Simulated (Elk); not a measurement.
# La2O3: convergence and level of theory in optics, part 2 of 2

Aim: to see which settings the spectrum of La2O3 depends on, and what each costs.

Elk 11.2.3 (patched build); DFT, LDA, all-electron APW+lo, Dirac cores, scalar-relativistic bands, independent-particle optical response without local fields.

So far. Step 8 (Functional TB-mBJ): ε∞ goes from 4.83 to 3.99 and the centre of weight of the strongest loss peak goes from 13.1 to 13.4 eV, at 4.6 times the base run's time with the bands' step included (this step alone took 2.2 s, against 1.9 s). Step 9 (RPA with local fields, TB-mBJ): Against “functional TB-mBJ”: ε∞ goes from 3.99 to 3.75, at 4.2 times that run's time with the bands' step included (this step alone took 7.4 min, against 2.2 s).

## (10) Bootstrap kernel, TB-mBJ

A long-range kernel whose strength is iterated with ε.

This step: DFT, mBJ, all-electron APW+lo, Dirac cores, scalar-relativistic bands, linear-response TDDFT with the bootstrap kernel, optical limit (Elk 11.2.3 (patched build)).

Contents of elk.in:

```
tasks
  320

fxctype
  210

gmaxrf
  1.9

optcomp
  1 1
  3 3

xctype
  100 208 12

metagga
  .true.

nempty
  8

lorbcnd
  .true.

rgkmax
  7.0

swidth
  0.0055124

wplot
  400 100 0
  0.0 0.58799

sppath
  './'

avec
  7.428093646177 0.000000000000 0.000000000000
  -3.714046823089 6.432917799279 0.000000000000
  0.000000000000 0.000000000000 11.549918239242

atoms
  2
  'La.in'
  2
  0.333333333333 0.666666666667 0.246235680000   0.000 0.000 0.000
  0.666666666667 0.333333333333 0.753764320000   0.000 0.000 0.000
  'O.in'
  3
  0.000000000000 0.000000000000 0.000000000000   0.000 0.000 0.000
  0.333333333333 0.666666666667 0.645890650000   0.000 0.000 0.000
  0.666666666667 0.333333333333 0.354109350000   0.000 0.000 0.000

ngridk
  9 9 4
```

Run with:

```
$ OMP_NUM_THREADS=4 elk
```

Elapsed: 7.3 min, on 4 threads of Arm Neoverse V2, shared host; peak memory 0.29 GiB.

Read-outs, printed or worked out from the files:

| Property | Result |
| --- | --- |
| electronic dielectric constant ε∞, mean over x, y and z (by symmetry where fewer were run) | 4.409 |

TB-mBJ gaps from this build of Elk lie 0.1 to 0.25 eV off published all-electron values in test cases.

The runs together, line E ∥ x. The Im ε, E ∥ x by photon energy; read off at these points:

```
photon energy (eV)  RPA with local fields, TB-mBJ  bootstrap kernel, TB-mBJ
              0.50                        0.00553                   0.00851
              1.00                         0.0114                    0.0176
              1.50                         0.0179                    0.0280
              2.00                         0.0256                    0.0405
              2.50                         0.0352                    0.0568
              3.00                         0.0481                    0.0796
              3.50                         0.0667                     0.115
              4.00                         0.0974                     0.176
              4.50                          0.160                     0.315
              5.00                          0.410                     0.948
              5.50                           1.59                      4.03
              6.00                           2.37                      5.26
              6.50                           3.39                      7.23
              6.64                           3.84                      7.57
              7.00                           4.15                      7.06
              7.50                           4.63                      7.24
              8.00                           5.58                      6.57
              8.50                           5.01                      5.33
              9.00                           5.22                      5.55
              9.50                           5.36                      5.20
             10.00                           6.66                      5.31
             10.20                           7.07                      4.87
             10.50                           5.44                      3.21
             11.00                           2.87                      1.89
             11.50                           2.18                      1.53
             12.00                           1.44                      1.05
             12.50                           1.08                     0.822
             13.00                          0.694                     0.561
             13.50                          0.479                     0.404
             14.00                          0.425                     0.376
             14.50                          0.367                     0.339
             15.00                          0.435                     0.421
             15.50                          0.660                     0.655
```

Against “RPA with local fields, TB-mBJ”: ε∞ goes from 3.75 to 4.41, at about the same cost with the bands' step included (this step alone took 7.3 min, against 7.4 min).

## (11) Runs side by side

Times include the step that made the bands; memory is that of the last step alone.

Times are for 4 threads of Arm Neoverse V2, shared host. Results by setting:

```
no.                            run  electronic dielectric constant ε∞, mean over x, y and z (by symmetry where fewer were run)     time  memory (GiB)
  1          independent particles                                                                                       4.833     30 s          0.04
  2          RPA with local fields                                                                                       4.564  4.4 min          0.14
  3                 functional PBE                                                                                       4.680     35 s          0.04
  4              functional TB-mBJ                                                                                       3.991  2.3 min          0.08
  5  RPA with local fields, TB-mBJ                                                                                       3.752  9.6 min          0.29
  6       bootstrap kernel, TB-mBJ                                                                                       4.409  9.6 min          0.29
```

## (12) What came out

```yaml
electronic_dielectric_constant_eps_infinity_mean_over_x_y_and_z_by_symmetry_where_fewer_were_run_independent_particles: 4.83
centre_of_weight_of_the_strongest_loss_peak_in_the_window_first_axis: 13.1 eV
```

ε∞ moves most in “RPA with local fields, TB-mBJ” (-22 %), “functional TB-mBJ” (-17 %) and “bootstrap kernel, TB-mBJ, local fields included” (-9 %). On the mesh the gap is 3.79 eV and the least direct gap 3.88 eV, so on this mesh the band edges lie at different points. With PBE the gap on the mesh is 3.95 eV, against 3.79 eV in the first ground state. With TB-mBJ the gap on the mesh is 4.82 eV, against 3.79 eV in the first ground state. Across the runs of step 11 the electronic dielectric constant ε∞, mean over x, y and z (by symmetry where fewer were run) runs from 3.75 (RPA with local fields, TB-mBJ) to 4.83 (independent particles), while the wall time spans a factor of 19. In the base spectrum excitons and phonon-assisted transitions are missing, and so are local fields; LDA gaps are as a rule too small, which pulls the onset down and ε∞ up. Long-range and bootstrap kernels model the attraction of electron and hole only roughly. Spin-orbit coupling is left out although heavy atoms are present. In the base run the sum runs over mesh points 0.26 Å⁻¹ apart with no interpolation, so peaks are partly noise of the mesh and static values carry its error.

[Machine, clock and banner lines and Python warnings are left out of the logs.]

[Logs are printed without paths, hosts, clocks, repeated set-up lines and the standing remarks that a program may print on its own settings, such as how far it seeks lower states.]

[Hosts, paths, dates, database ids (printed as entryN), source tags and the programs' standing remarks are cut or masked in the printed files.]
